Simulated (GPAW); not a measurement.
# Near-edge structure at the Si K edge of SiC (Moissanite 3C, F-43m), part 2 of 3

Aim: the dependence of the Si K near-edge features of SiC (Moissanite 3C, F-43m) on volume.

GPAW 26.7.0; X-ray absorption from dipole matrix elements to empty bands, plane-wave PAW PBE.

So far. Step 2 (The field without a hole): The mesh shows a gap of 1.34 eV, so the hole is first treated in a charged cell, without the excited electron.

## Step 4: Spectrum with FCH, Si atom 1

The holes are 6.2 Å apart. In GPAW the data set carries the hole's charge, so charge=0 means a charged cell and charge=-1 a neutral one. The excited electron is left out and a uniform background balances the charge. After the field has converged, empty bands are computed with the density fixed and the dipole matrix elements are summed.

The absorber has 4 C at 1.89 Å (tetrahedral, site symmetry -43m).

xas.py

```python
import numpy as np
from ase import Atoms
from ase.parallel import parprint, paropen
from gpaw import GPAW, PW, FermiDirac, Mixer, MixerDif, setup_paths
from gpaw.test import gen
setup_paths.insert(0, '.')
gen('Si', name='fch1s', xcname='PBE', corehole=(1, 0, 1), write_xml=True)
from gpaw.mpi import world
world.barrier()

atoms = Atoms('Si8C8',
    cell=[[0, 4.358, 4.358],
     [4.358, 0, 4.358],
     [4.358, 4.358, 0]],
    scaled_positions=[[0, 0, 0],
     [0, 0, 0.5],
     [0, 0.5, 0],
     [0.5, 0, 0],
     [0, 0.5, 0.5],
     [0.5, 0, 0.5],
     [0.5, 0.5, 0],
     [0.5, 0.5, 0.5],
     [0.375, 0.375, 0.375],
     [0.375, 0.375, 0.875],
     [0.375, 0.875, 0.375],
     [0.875, 0.375, 0.375],
     [0.375, 0.875, 0.875],
     [0.875, 0.375, 0.875],
     [0.875, 0.875, 0.375],
     [0.875, 0.875, 0.875]],
    pbc=True)
atoms.calc = calc = GPAW(legacy_gpaw=True, mode=PW(430, force_complex_dtype=True), xc='PBE', setups={0: 'fch1s'},
    kpts={'size': (4, 4, 4), 'gamma': True}, occupations=FermiDirac(0.02),
    charge=0, mixer=Mixer(0.1, 5, 50), maxiter=150,
    convergence={'density': 0.0001, 'eigenstates': 1e-6}, txt='scf.txt')
energy = atoms.get_potential_energy() + calc.get_reference_energy()
ef = calc.get_fermi_level()
out = dict(energy=energy, fermi=ef, forces=atoms.get_forces().tolist())
parprint(f'all-electron energy {energy:.4f} eV, Fermi level {ef:.4f} eV')
ev = np.array([[calc.get_eigenvalues(k, s) for k in range(len(calc.get_ibz_k_points()))] for s in range(calc.get_number_of_spins())])
out['homo'], out['lumo'], out['counts'] = ev[ev < ef].max(), ev[ev > ef].min(), sorted(set((ev < ef).sum((0, 2)).tolist()))
out['filled'] = (ev[:, 0] < ef).sum(1).tolist()

from ase.units import Ha
from gpaw.xas import dipole_matrix_elements
nb = int(calc.get_number_of_electrons() / 2) + 101
top, nb = nb, nb + 8 + nb // 12
nscf = calc.fixed_density(kpts={'size': (5, 5, 5), 'gamma': True}, nbands=nb,
    convergence={'bands': top, 'eigenstates': 5e-3}, maxiter=60, txt='nscf.txt')
cell = atoms.cell.array
ops = [cell.T @ U.T @ np.linalg.inv(cell.T) for U in nscf.wfs.kd.symmetry.op_scc]
filled = [32]  # bands filled in the ground state, by spin
E = np.arange(-6, 34, 0.1)
fwhm = np.interp(E, [4, 25], [0.9, 3.5])
Y, X, zero, highest = 0, 0, 1e9, 1e9
for spin in range(nscf.get_number_of_spins()):
    wfs = nscf.wfs
    mine = wfs.bd.get_slice()  # this rank's bands
    A = dipole_matrix_elements(wfs.setups[0])
    eps = np.zeros((wfs.kd.nibzkpts, nb))
    d = np.zeros((3, A.shape[1], wfs.kd.nibzkpts, nb), complex)
    for kpt in wfs.kpt_u:
        if kpt.s == spin and 0 in kpt.P_ani:
            eps[kpt.k, mine] = kpt.eps_n * Ha
            d[:, :, kpt.k, mine] = (kpt.weight * wfs.nspins / 2) ** 0.5 * np.inner(A, kpt.P_ani[0])
    world.sum(eps)
    world.sum(d)
    T = np.einsum('amkn,bmkn->abkn', d, d.conj()).real
    T = sum(np.einsum('ai,ijkn,bj->abkn', R, T, R) for R in ops) / len(ops)
    empty = np.ones_like(eps, bool) & (np.arange(nb) >= filled[spin])
    zero, highest = min(zero, eps[empty].min()), min(highest, eps[:, top - 1].min())
    lines = [(eps, T, empty)] if spin == 0 else lines + [(eps, T, empty)]
for eps, T, empty in lines:
    f = np.einsum('aakn->akn', T).reshape(3, -1)
    x = eps.ravel() - zero
    w = np.interp(x, E, fwhm) / 2.35482
    g = np.exp(-0.5 * ((E[:, None] - x) / w) ** 2) / (w * (2 * np.pi) ** 0.5)
    Y = Y + (f * empty.ravel()) @ g.T
    X = X + (f * ~empty.ravel()) @ g.T
out.update(E=E.round(2).tolist(), xas=Y.tolist(), xes=X.tolist(), zero=zero, valid=highest - zero, nk=len(eps), nb=nb)
for i in range(0, len(E), 10):
    parprint(f'{E[i]:7.2f}', *(f'{v:10.3e}' for v in Y[:, i]))
import json
with paropen('out.json', 'w') as f:
    json.dump(out, f)
```

Launch:

```sh
OMP_NUM_THREADS=1 mpirun -n 4 gpaw python xas.py
```

Numbers of over 12 decimals in the logs are rounded to 6 here.

Output:

```text
Input parameters:
  convergence: {density: 0.0001,
                eigenstates: 1e-06}
  kpts: {gamma: True,
         size: (4, 4, 4)}
  maxiter: 150
  mixer: {backend: pulay,
          beta: 0.1,
          method: separate,
          nmaxold: 5,
          weight: 50}
  mode: {ecut: 430.0,
         force_complex_dtype: True,
         name: pw}
  occupations: {fixmagmom: False,
                name: fermi-dirac,
                width: 0.02}
  setups: {0: fch1s}
  xc: PBE

Initialize ...

[... PAW data sets ...]

Reference energy: -69450.371380  # eV

Spin-paired calculation

[... convergence settings ...]
Symmetries present (total): 24
  [... symmetry matrices ...]

64 k-points: 4 x 4 x 4 Monkhorst-Pack grid + [1/8,1/8,1/8]
8 k-points in the irreducible part of the Brillouin zone
       k-points in crystal coordinates                weights
   0:     0.00000000    0.00000000    0.00000000          1/64
   1:     0.25000000    0.25000000    0.00000000          6/64
   2:     0.25000000    0.25000000    0.25000000          8/64
   3:     0.50000000    0.25000000   -0.25000000          6/64
   4:     0.50000000    0.25000000    0.25000000         12/64
   5:     0.50000000    0.50000000    0.00000000          3/64
   6:     0.50000000    0.50000000    0.25000000         24/64
   7:     0.50000000    0.50000000    0.50000000          4/64

Wave functions: Plane wave expansion
  Cutoff energy: 430.000 eV
  Number of coefficients (min, max): 3316, 3383
  Pulay-stress correction: 0.000000 eV/Ang^3 (de/decut=0.000000)
  Using FFTW library
  Wavefunction extrapolation:
    Improved wavefunction reuse through dual PAW basis

Occupation numbers: Fermi-Dirac:
  width: 0.0200  # eV

Eigensolver
   Davidson(niter=2)

Densities:
  Coarse grid: 30*30*30 grid
  Fine grid: 60*60*60 grid
  Total Charge: 1.000000

Density mixing:
  Method: separate
  Backend: pulay
  Linear mixing parameter: 0.1
  old densities: 5
  Width of damping distribution: 1.1
  Damping of long wavelength oscillations: 50

[... Hamiltonian set-up ...]
Number of atoms: 16
Number of atomic orbitals: 64
Number of bands in calculation: 43
Number of valence electrons: 64
Bands to converge: occupied

... initialized

Initializing position-dependent things.

Density initialized from atomic densities
Creating initial wave functions:
  43 bands from LCAO basis set

                               C
                        C
                         C

                   C         C
                       C
                     Si C
              Si C
               Si
         Si        Si

             Si
              Si
       Si

Atomic positions and initial magnetic moments

Positions:
   0 Si     0.000000    0.000000    0.000000    ( 0.0000,  0.0000,  0.0000)
   1 Si     2.179000    2.179000    0.000000    ( 0.0000,  0.0000,  0.0000)
   2 Si     2.179000    0.000000    2.179000    ( 0.0000,  0.0000,  0.0000)
   3 Si     0.000000    2.179000    2.179000    ( 0.0000,  0.0000,  0.0000)
   4 Si     4.358000    2.179000    2.179000    ( 0.0000,  0.0000,  0.0000)
   5 Si     2.179000    4.358000    2.179000    ( 0.0000,  0.0000,  0.0000)
   6 Si     2.179000    2.179000    4.358000    ( 0.0000,  0.0000,  0.0000)
[...]
13 C      5.447500    7.626500    5.447500    ( 0.0000,  0.0000,  0.0000)
  14 C      5.447500    5.447500    7.626500    ( 0.0000,  0.0000,  0.0000)
  15 C      7.626500    7.626500    7.626500    ( 0.0000,  0.0000,  0.0000)

Unit cell:
           periodic     x           y           z      points  spacing
  1. axis:    yes    0.000000    4.358000    4.358000    30     0.1677
  2. axis:    yes    4.358000    0.000000    4.358000    30     0.1677
  3. axis:    yes    4.358000    4.358000    0.000000    30     0.1677

  Lengths:   6.163143   6.163143   6.163143
  Angles:   60.000000  60.000000  60.000000

Effective grid spacing dv^(1/3) = 0.1830

iter:   1  -150.015608
iter:   2  -144.800988   -1.47  -0.58
iter:   3  -137.838001   -0.53  -0.67
iter:   4  -137.836425   -2.46  -1.16
iter:   5  -137.965712   -2.32  -1.33
iter:   6  -138.145994   -1.78  -1.86
iter:   7  -137.917092   -2.10  -1.55
iter:   8  -137.920009   -3.56  -2.40
iter:   9  -137.921704c  -3.11  -2.34
iter:  10  -137.914446c  -3.50  -2.29
iter:  11  -137.914738c  -4.79  -2.99
iter:  12  -137.914056c  -4.66  -2.80
iter:  13  -137.914051c  -6.35c -3.57
iter:  14  -137.914052c  -7.30c -3.70
iter:  15  -137.914055c  -6.68c -3.78
iter:  16  -137.914054c  -7.04c -4.13c

Converged after 16 iterations.

Dipole moment: (11.121082, 11.121082, 11.121082) |e|*Ang

Energy contributions relative to reference atoms: (reference = -69450.371380)

Kinetic:        +97.989834
Potential:     -101.605218
External:        +0.000000
XC:            -133.367936
Entropy (-ST):   -0.000000
Local:           -0.930734
SIC:             +0.000000
--------------------------
Free energy:   -137.914054
Extrapolated:  -137.914054

Showing only first 2 kpts
 Kpt  Band  Eigenvalues  Occupancy
  0    30      8.35388    2.00000
  0    31      8.35395    2.00000
  0    32      9.56681    0.00000
  0    33      9.56681    0.00000

  1    30      7.72553    2.00000
  1    31      7.72557    2.00000
  1    32     10.19079    0.00000
[...]
Fermi level: 8.98988

Gap: 1.213 eV
Transition (v -> c):
  (s=0, k=0, n=31, [0.00, 0.00, 0.00]) -> (s=0, k=0, n=32, [0.00, 0.00, 0.00])
No difference between direct/indirect transitions

Forces in eV/Ang:
  0 Si   -0.00000    0.00000   -0.00000
  1 Si   -0.00000    0.00000    1.18428
  2 Si    0.00000    1.18428    0.00000
  3 Si    1.18428   -0.00000   -0.00000
  4 Si   -1.18428    0.00000   -0.00000
  5 Si   -0.00000   -1.18428   -0.00000
  6 Si    0.00000   -0.00000   -1.18428
[...]
13 C    -0.54438    0.54438   -0.54438
 14 C    -0.54438   -0.54438    0.54438
 15 C     0.54438    0.54438    0.54438
Scalar-relativistic atomic PBE calculation for Si (Silicon, Z=14)
Core hole in 1s state (1s occupation: 1.0)
450 radial gridpoints.
|------------------------------------------------|
|------------------------------------------------|
[... the atom generator's iteration count ...]

Energy contributions:
-------------------------
Kinetic:     +221.745190
XC:           -16.785200
Potential:   -426.372331
-------------------------
Total:       -221.412342

state      eigenvalue         ekin         rmax
-----------------------------------------------
1s^1.0 :   -71.206846    96.114624        0.072
2s^2.0 :    -6.491723    14.943914        0.433
2p^6.0 :    -4.995075    14.633345        0.356
3s^2.0 :    -0.832019     2.235437        1.584
3p^2.0 :    -0.528006     1.735896        1.752
-----------------------------------------------
(units: Bohr and Hartree)

Generating PAW setup
Kinetic energy of the core from tauc = 214.240136
Cutoffs:
rc(s)=2.000
rc(p)=2.000
rc(d)=2.000
rc(vbar)=1.800
rc(comp)=2.000
rc(nct)=2.000

Kinetic energy of the core states: 213.802523
Charge: 1.0
Core electrons: 9.0
Valence electrons: 4.0
Pseudo-core charge: 0.074419
Shape function alpha=2.500
Pseudo-electron charge 4.463919
state    eigenvalue         norm
--------------------------------
3s(2) :    -0.832019     1.189601
*s    :     0.167981
3p(2) :    -0.528006     1.005149
*p    :     0.471994
*d    :     0.000000
--------------------------------

Diagonalizing with gridspacing h=0.050

state   all-electron     PAW
-------------------------------
3s:      -0.832019    -0.832268
3p:      -0.528006    -0.528057
*d:                   -0.145245
*f:                   -0.019937
-------------------------------
all-electron energy -69588.2854 eV, Fermi level 8.9899 eV
[...]
31.00  3.790e-06  3.790e-06  3.790e-06
  32.00  3.537e-06  3.537e-06  3.537e-06
  33.00  3.010e-06  3.010e-06  3.010e-06
```

The job ended after 42 s (4 MPI ranks of Arm Neoverse V1, shared host; peak memory 0.27 GiB).

The Si K spectrum, Si atom 1, full core hole (charged cell) (energy from the lowest empty level; intensity scaled to a mean of 1 over the first 20 eV):

```tsv
E (eV)	intensity
-2.00	0.00
-1.25	0.00
-0.50	0.01
0.25	0.10
1.00	0.40
1.75	0.84
2.50	1.02
3.25	0.84
4.00	1.78
4.75	1.75
5.50	2.80
6.25	2.03
7.00	1.04
7.75	0.91
8.50	0.82
9.25	0.70
10.00	0.72
10.75	0.81
11.50	0.78
12.25	0.57
13.00	0.41
13.75	0.40
14.50	0.42
15.25	0.41
16.00	0.46
16.75	0.71
17.50	1.18
18.25	1.67
19.00	1.82
19.75	1.52
20.50	1.05
21.25	0.70
22.00	0.53
22.75	0.46
23.50	0.43
24.25	0.44
25.00	0.47
25.75	0.51
26.50	0.55
```

Main maxima below 24 eV (height): 2.3 eV (1.07), 4.1 eV (1.81), 5.6 eV (2.85), 11.1 eV (0.83) and 18.9 eV (1.82). A K edge sees empty p states on the absorber.

The hole costs E(hole) − E(ground) = 1842.93 eV, and the lowest empty level of the hole cell on the spectrum's mesh lies at 9.57 eV, which puts the zero at 1852.49 eV. One term is added: -14.97 eV, since the hole is spin-paired here and a spin-polarised one costs that much less in the free atom (computed apart). The photon energy is then 1837.52 eV. The tabulated edge of the element is 1839 eV. The functional and the charged cell's background leave an error of a few eV in such absolute values.

## Step 5: Reference energy of the supercell

The cell changes for the next run, so it gets a reference energy of its own.

The cell differs from the one that the last finished run ended in (a 6.163 → 6.037 Å, b 6.163 → 6.037 Å, c 6.163 → 6.037 Å).

scf.py

```python
import numpy as np
from ase import Atoms
from ase.parallel import parprint, paropen
from gpaw import GPAW, PW, FermiDirac, Mixer, MixerDif, setup_paths
from gpaw.test import gen
setup_paths.insert(0, '.')
gen('Si', name='nch1s', xcname='PBE', corehole=(1, 0, 0), write_xml=True)
from gpaw.mpi import world
world.barrier()

atoms = Atoms('Si8C8',
    cell=[[0, 4.26903626, 4.26903626],
     [4.26903626, 0, 4.26903626],
     [4.26903626, 4.26903626, 0]],
    scaled_positions=[[0, 0, 0],
     [0, 0, 0.5],
     [0, 0.5, 0],
     [0.5, 0, 0],
     [0, 0.5, 0.5],
     [0.5, 0, 0.5],
     [0.5, 0.5, 0],
     [0.5, 0.5, 0.5],
     [0.375, 0.375, 0.375],
     [0.375, 0.375, 0.875],
     [0.375, 0.875, 0.375],
     [0.875, 0.375, 0.375],
     [0.375, 0.875, 0.875],
     [0.875, 0.375, 0.875],
     [0.875, 0.875, 0.375],
     [0.875, 0.875, 0.875]],
    pbc=True)
atoms.calc = calc = GPAW(legacy_gpaw=True, mode=PW(430, force_complex_dtype=True), xc='PBE', setups={0: 'nch1s'},
    kpts={'size': (4, 4, 4), 'gamma': True}, occupations=FermiDirac(0.02),
    charge=0, mixer=Mixer(0.1, 5, 50), maxiter=150,
    convergence={'density': 0.0001, 'eigenstates': 1e-6}, txt='scf.txt')
energy = atoms.get_potential_energy() + calc.get_reference_energy()
ef = calc.get_fermi_level()
out = dict(energy=energy, fermi=ef, forces=atoms.get_forces().tolist())
parprint(f'all-electron energy {energy:.4f} eV, Fermi level {ef:.4f} eV')
ev = np.array([[calc.get_eigenvalues(k, s) for k in range(len(calc.get_ibz_k_points()))] for s in range(calc.get_number_of_spins())])
out['homo'], out['lumo'], out['counts'] = ev[ev < ef].max(), ev[ev > ef].min(), sorted(set((ev < ef).sum((0, 2)).tolist()))
out['filled'] = (ev[:, 0] < ef).sum(1).tolist()
import json
with paropen('out.json', 'w') as f:
    json.dump(out, f)
```

Launch:

```sh
OMP_NUM_THREADS=1 mpirun -n 4 gpaw python scf.py
```

Output:

```text
Input parameters:
  convergence: {density: 0.0001,
                eigenstates: 1e-06}
  kpts: {gamma: True,
         size: (4, 4, 4)}
  maxiter: 150
  mixer: {backend: pulay,
          beta: 0.1,
          method: separate,
          nmaxold: 5,
          weight: 50}
  mode: {ecut: 430.0,
         force_complex_dtype: True,
         name: pw}
  occupations: {fixmagmom: False,
                name: fermi-dirac,
[...]
--------------------------------
3s(2) :    -0.397334     1.109262
*s    :     0.602666
3p(2) :    -0.149969     1.005769
*p    :     0.850031
*d    :     0.000000
--------------------------------

Diagonalizing with gridspacing h=0.050

state   all-electron     PAW
-------------------------------
3s:      -0.397334    -0.397486
3p:      -0.149969    -0.150100
*d:                    0.031888
*f:                    0.068154
-------------------------------
all-electron energy -71430.4338 eV, Fermi level 9.6018 eV
[key lines of the parts left out:]
Converged after 15 iterations.
Dipole moment: (10.762840, 10.762840, 10.762840) |e|*Ang
Free energy:   -118.654671
Fermi level: 9.60183
```

Run time: 14 s. Hardware: 4 MPI ranks; peak memory 0.25 GiB.

Reference energy: -71430.434 eV with the cores included.

## Step 6: Spectrum with FCH, Si atom 1

Shorter bonds are expected to push antibonding states and scattering resonances up, and longer ones down; the cell is scaled to test that.

Changed against the first core-hole run: volume scale from 1 to 0.94.

xas.py, as its differences from that of step 4:

```diff
@@ -11,5 +11,5 @@
 atoms = Atoms('Si8C8',
-    cell=[[0, 4.358, 4.358],
-     [4.358, 0, 4.358],
-     [4.358, 4.358, 0]],
+    cell=[[0, 4.26903626, 4.26903626],
+     [4.26903626, 0, 4.26903626],
+     [4.26903626, 4.26903626, 0]],
     scaled_positions=[[0, 0, 0],
@@ -45,3 +45,3 @@
 from gpaw.xas import dipole_matrix_elements
-nb = int(calc.get_number_of_electrons() / 2) + 101
+nb = int(calc.get_number_of_electrons() / 2) + 95
 top, nb = nb, nb + 8 + nb // 12
```

Launch:

```sh
OMP_NUM_THREADS=1 mpirun -n 4 gpaw python xas.py
```

Output:

```text
Input parameters:
  convergence: {density: 0.0001,
                eigenstates: 1e-06}
  kpts: {gamma: True,
         size: (4, 4, 4)}
  maxiter: 150
  mixer: {backend: pulay,
          beta: 0.1,
          method: separate,
          nmaxold: 5,
          weight: 50}
  mode: {ecut: 430.0,
         force_complex_dtype: True,
         name: pw}
  occupations: {fixmagmom: False,
                name: fermi-dirac,
[...]
*p    :     0.471994
*d    :     0.000000
--------------------------------

Diagonalizing with gridspacing h=0.050

state   all-electron     PAW
-------------------------------
3s:      -0.832019    -0.832268
3p:      -0.528006    -0.528057
*d:                   -0.145245
*f:                   -0.019937
-------------------------------
all-electron energy -69588.4266 eV, Fermi level 9.7041 eV
[...]
32.00  3.662e-06  3.662e-06  3.662e-06
  33.00  3.316e-06  3.316e-06  3.316e-06
[key lines of the parts left out:]
Converged after 18 iterations.
Dipole moment: (11.286693, 11.286693, 11.286693) |e|*Ang
Free energy:   -138.055177
Fermi level: 9.70408
```

Wall time 40 s (4 MPI ranks); peak memory 0.27 GiB.

```tsv
E (eV)	first run	this run
-2.0	0.00	0.00
-1.0	0.00	0.00
0.0	0.05	0.04
1.0	0.40	0.29
2.0	0.98	0.80
3.0	0.78	0.86
4.0	1.78	1.40
5.0	2.06	1.75
6.0	2.52	2.91
7.0	1.04	1.70
8.0	0.89	1.00
9.0	0.72	0.88
10.0	0.72	0.73
11.0	0.83	0.83
12.0	0.64	0.90
13.0	0.41	0.63
14.0	0.41	0.45
15.0	0.41	0.44
16.0	0.46	0.40
17.0	0.85	0.46
18.0	1.53	0.87
19.0	1.82	1.58
20.0	1.36	1.98
21.0	0.79	1.64
22.0	0.53	1.04
23.0	0.44	0.69
24.0	0.43	0.55
25.0	0.47	0.52
26.0	0.52	0.54
27.0	0.58	0.59
```

The scaled spectrum changes by 34 % r.m.s. A shift of +0.6 eV leaves 18 %. The highest intensity below 16 eV goes from 5.6 eV (2.85) to 6.1 eV (2.94).

The photon energy of the zero moves by -0.25 eV.

## Step 7: Supercell without a hole, the energy reference

The cell changes for the next run, so it gets a reference energy of its own.

The cell differs from the one that the last finished run ended in (a 6.037 → 6.101 Å, b 6.037 → 6.101 Å, c 6.037 → 6.101 Å).

scf.py, as its differences from that of step 5:

```diff
@@ -11,5 +11,5 @@
 atoms = Atoms('Si8C8',
-    cell=[[0, 4.26903626, 4.26903626],
-     [4.26903626, 0, 4.26903626],
-     [4.26903626, 4.26903626, 0]],
+    cell=[[0, 4.31397679, 4.31397679],
+     [4.31397679, 0, 4.31397679],
+     [4.31397679, 4.31397679, 0]],
     scaled_positions=[[0, 0, 0],
```

Launch:

```sh
OMP_NUM_THREADS=1 mpirun -n 4 gpaw python scf.py
```

Output:

```text
Input parameters:
  convergence: {density: 0.0001,
                eigenstates: 1e-06}
  kpts: {gamma: True,
         size: (4, 4, 4)}
  maxiter: 150
  mixer: {backend: pulay,
          beta: 0.1,
          method: separate,
          nmaxold: 5,
          weight: 50}
  mode: {ecut: 430.0,
         force_complex_dtype: True,
         name: pw}
  occupations: {fixmagmom: False,
                name: fermi-dirac,
[...]
--------------------------------
3s(2) :    -0.397334     1.109262
*s    :     0.602666
3p(2) :    -0.149969     1.005769
*p    :     0.850031
*d    :     0.000000
--------------------------------

Diagonalizing with gridspacing h=0.050

state   all-electron     PAW
-------------------------------
3s:      -0.397334    -0.397486
3p:      -0.149969    -0.150100
*d:                    0.031888
*f:                    0.068154
-------------------------------
all-electron energy -71430.9507 eV, Fermi level 9.2549 eV
[key lines of the parts left out:]
Converged after 15 iterations.
Dipole moment: (10.663080, 10.663080, 10.663080) |e|*Ang
Free energy:   -119.171530
Fermi level: 9.25489
```

It took 15 s on 4 MPI ranks; peak memory 0.25 GiB; 59 s of CPU time.

Reference energy: -71430.951 eV with the cores included.

(Part 2 of 3 ends here.)

[Banner, clock and machine lines of the logs are left out without a mark of their own.]

[Logs are printed without paths, hosts, clocks, repeated set-up lines and the standing remarks that a program may print on its own settings, such as how far it seeks lower states.]

[Hosts, paths, dates, database ids (printed as entryN), source tags and the programs' standing remarks are cut or masked in the printed files.]

[Lists of maxima count a maximum above −3 eV only where it reaches 4 % of the highest in the window and stands out from its surroundings by 2 % of it (1.5 % where it reaches 55 %); shoulders and weaker maxima are passed over, and of the rest the first, up to two pre-edge ones and the few strongest are named.]
